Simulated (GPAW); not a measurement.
# Optical spectrum of SnO2 (Cassiterite), level by level, part 2 of 2

Aim: to see which settings the spectrum of SnO2 (Cassiterite) depends on, and what each costs.

GPAW 26.7.0; DFT, PBE, plane-wave PAW (GPAW data sets), scalar-relativistic, RPA, optical limit.

So far. Step 5 (Scissors of 3 eV): ε∞ goes from 4.23 to 3.36, at about the same cost with the bands' step included (this step alone took 67 s, against 67 s). Step 6 (ALDA kernel): ε∞ goes from 4.23 to 4.29, at about the same cost with the bands' step included (this step alone took 81 s, against 67 s).

### Step 7. ALDA kernel with scissors of 0.5 eV (continued)

Level of this step: DFT, PBE, plane-wave PAW (GPAW data sets), scalar-relativistic, linear-response TDDFT with the ALDA kernel, optical limit (GPAW).

The runs together, line E ∥ x. The Im ε, E ∥ x by photon energy; read off at these points:

```csv
photon energy (eV),base run,ALDA kernel with scissors of 0.5 eV
0.000,0,0
0.250,0.00568,0.00393
0.500,0.0118,0.00804
0.750,0.0189,0.0125
1.000,0.0280,0.0178
1.250,0.0413,0.0242
1.500,0.0651,0.0328
1.750,0.130,0.0457
2.000,0.506,0.0693
2.250,0.370,0.134
2.500,0.721,0.514
2.750,0.954,0.377
3.000,1.33,0.738
3.250,1.11,0.962
3.500,1.02,1.36
3.750,1.07,1.13
4.000,1.34,1.03
4.250,1.51,1.08
4.500,1.23,1.34
4.750,1.25,1.51
4.934,1.70,1.21
5.000,1.65,1.23
5.250,1.35,1.26
5.500,1.52,1.63
5.750,2.10,1.33
6.000,2.56,1.52
6.250,2.60,2.09
6.500,3.18,2.55
6.750,3.83,2.57
6.930,4.03,2.92
7.000,3.85,3.15
7.250,3.59,3.81
7.438,3.02,4.01
7.500,2.77,3.84
7.750,2.50,3.62
8.000,2.26,2.80
8.250,2.65,2.54
8.500,2.41,2.33
8.750,2.58,2.71
9.000,3.33,2.47
9.088,3.37,2.42
9.250,3.08,2.67
9.500,3.36,3.40
9.750,4.53,3.19
9.820,4.55,3.11
10.000,3.94,3.51
10.250,3.23,4.67
10.306,3.21,4.72
10.500,3.08,4.08
10.750,2.84,3.35
11.000,2.97,3.17
11.250,2.33,2.90
11.500,2.47,2.96
11.633,2.68,2.55
11.750,2.61,2.35
12.000,2.14,2.52
12.250,2.14,2.66
12.500,2.09,2.16
12.750,2.18,2.22
13.000,2.36,2.18
13.250,2.56,2.34
13.500,2.67,2.58
13.750,2.95,2.79
```

ε∞ goes from 4.23 to 4.09, at about the same cost with the bands' step included (this step alone took 80 s, against 67 s). Kernel and scissors change together here, so their effects are mixed.

### Step 8. ALDA kernel with scissors of 1 eV

df.py reads:

```python
from gpaw.response.df import DielectricFunction

df = DielectricFunction('full.gpw', frequencies={'type': 'nonlinear', 'domega0': 0.03, 'omega2': 8},
                        ecut=70,
                        eta=0.12,
                        nbands=66,
                        eshift=1,
                        txt='df.txt')
for direction in ['x', 'z']:
    df.get_dielectric_function(xc='ALDA', direction=direction, filename=f'df_{direction}.csv')
```

Command:

```console
OMP_NUM_THREADS=1 python df.py
```

Numbers of over 12 decimals in the logs are rounded to 6 here.

Log:

```text
Using integrator: PointIntegrator
NonLinearFrequencyDescriptor(from 0.000 to 57.539 eV, 483 points)
Nonperiodic BCs:  [False False False]
Using integrator: PointIntegrator
NonLinearFrequencyDescriptor(from 0.000 to 57.539 eV, 483 points)
Nonperiodic BCs:  [False False False]

Calculating chi0 body with:
    Ground state adapter containing:
    Number of spins: 1
    Number of kpoints: 490
    Number of irreducible kpoints: 96
    Number of completely occupied states: 26
    Number of partially occupied states: 26

    Linear response parametrization:
    q_c: [0.0, 0.0, 0.0]
[...]
Calculating chi0 optical extensions with:
    Ground state adapter containing:
    Number of spins: 1
    Number of kpoints: 490
    Number of irreducible kpoints: 96
    Number of completely occupied states: 26
    Number of partially occupied states: 26

    Linear response parametrization:
    Number of frequency points: 483
    Planewave cutoff: 70.0
    Number of bands: 66
    Number of planewaves: 97
    Broadening (eta): 0.12
Integrating chi0 head and wings.

Symmetries of q_c:
    Direct symmetries (Uq -> q): 8
    Indirect symmetries (TUq -> q): 0
In total 8 allowed symmetries.

96 groups of equivalent kpoints. 80.408163% reduction.

Integral kind: spectral function wings
```

Run time: 80 s. Hardware: 1 thread of Arm Neoverse V1, shared host; peak memory 1.1 GiB.

Read-outs, printed or worked out from the files:

- electronic dielectric constant ε∞, mean over x, y and z (by symmetry where fewer were run): 3.913
- main peak of Im epsilon, first axis: 10.79 eV

The Im ε, E ∥ x has structure finer than the step of the table below, so its rows give means over 0.5 eV, whole bins alone (the curve runs from 0 to 14.0 eV). Peaks (eV: height): base run 3.06: 1.52, 6.93: 4.03, 9.82: 4.55; ALDA kernel with scissors of 1 eV 4.07: 1.54, 7.91: 4.01, 10.81: 4.72.

The runs together, line E ∥ x. The Im ε, E ∥ x by photon energy; means over each step:

```csv
photon energy (eV),base run,ALDA kernel with scissors of 1 eV
0.5,0.0120,0.00589
1.0,0.0287,0.0126
1.5,0.0713,0.0215
2.0,0.399,0.0364
2.5,0.732,0.0780
3.0,1.13,0.407
3.5,1.06,0.744
4.0,1.35,1.15
4.5,1.25,1.07
5.0,1.49,1.36
5.5,1.59,1.25
6.0,2.48,1.48
6.5,3.17,1.59
7.0,3.79,2.46
7.5,2.90,3.14
8.0,2.43,3.78
8.5,2.49,2.93
9.0,3.14,2.48
9.5,3.53,2.56
10.0,3.94,3.22
10.5,3.06,3.68
11.0,2.79,4.08
11.5,2.48,3.15
12.0,2.23,2.80
12.5,2.12,2.53
13.0,2.38,2.28
13.5,2.71,2.23
```

ε∞ goes from 4.23 to 3.91, at about the same cost with the bands' step included (this step alone took 80 s, against 67 s). Kernel and scissors change together here, so their effects are mixed.

### Step 9. The ladder

Times include the step that made the bands; memory is that of the last step alone.

Times are for 1 thread of Arm Neoverse V1, shared host. The runs compared:

```csv
no.,run,"electronic dielectric constant ε∞, mean over x, y and z (by symmetry where fewer were run)",time,memory (GiB)
1,"dielectric function, RPA",4.228,11 min,0.49
2,scissors of 2 eV,3.582,11 min,0.49
3,scissors of 3 eV,3.362,11 min,0.49
4,ALDA kernel,4.291,11 min,1.1
5,ALDA kernel with scissors of 0.5 eV,4.087,11 min,1.1
6,ALDA kernel with scissors of 1 eV,3.913,11 min,1.1
```

### Step 10. What came out

| Quantity | Value |
| --- | --- |
| electronic dielectric constant ε∞, mean over x, y and z (by symmetry where fewer were run) (RPA) | 4.23 |

**Reading.** ε∞ moves most in “scissors of 3 eV” (-20 %), “scissors of 2 eV” (-15 %) and “ALDA kernel with scissors of 1 eV” (-7 %). On the mesh the gap is 1.29 eV and the least direct gap 1.29 eV. Across the runs of step 9 the electronic dielectric constant ε∞, mean over x, y and z (by symmetry where fewer were run) runs from 3.36 (scissors of 3 eV) to 4.29 (ALDA kernel). In the base spectrum excitons and phonon-assisted transitions are missing; PBE gaps are as a rule too small, which pulls the onset down and ε∞ up. Spin-orbit coupling is left out although heavy atoms are present. In this version of GPAW the matrix elements of the optical limit are incomplete, which can lower ε − 1 by up to a tenth where first-row anions or d states rule, and shift it by more in d metals. In the base run the sum runs over mesh points 0.20 Å⁻¹ apart with no interpolation, so peaks are partly noise of the mesh; over so small a direct gap single mesh points weigh heavily, so ε∞, n and their changes from run to run can be far off.

[Machine, clock and banner lines and Python warnings are left out of the logs.]

[Logs are printed without paths, hosts, clocks, repeated set-up lines and the standing remarks that a program may print on its own settings, such as how far it seeks lower states.]

[Hosts, paths, dates, database ids (printed as entryN), source tags and the programs' standing remarks are cut or masked in the printed files.]
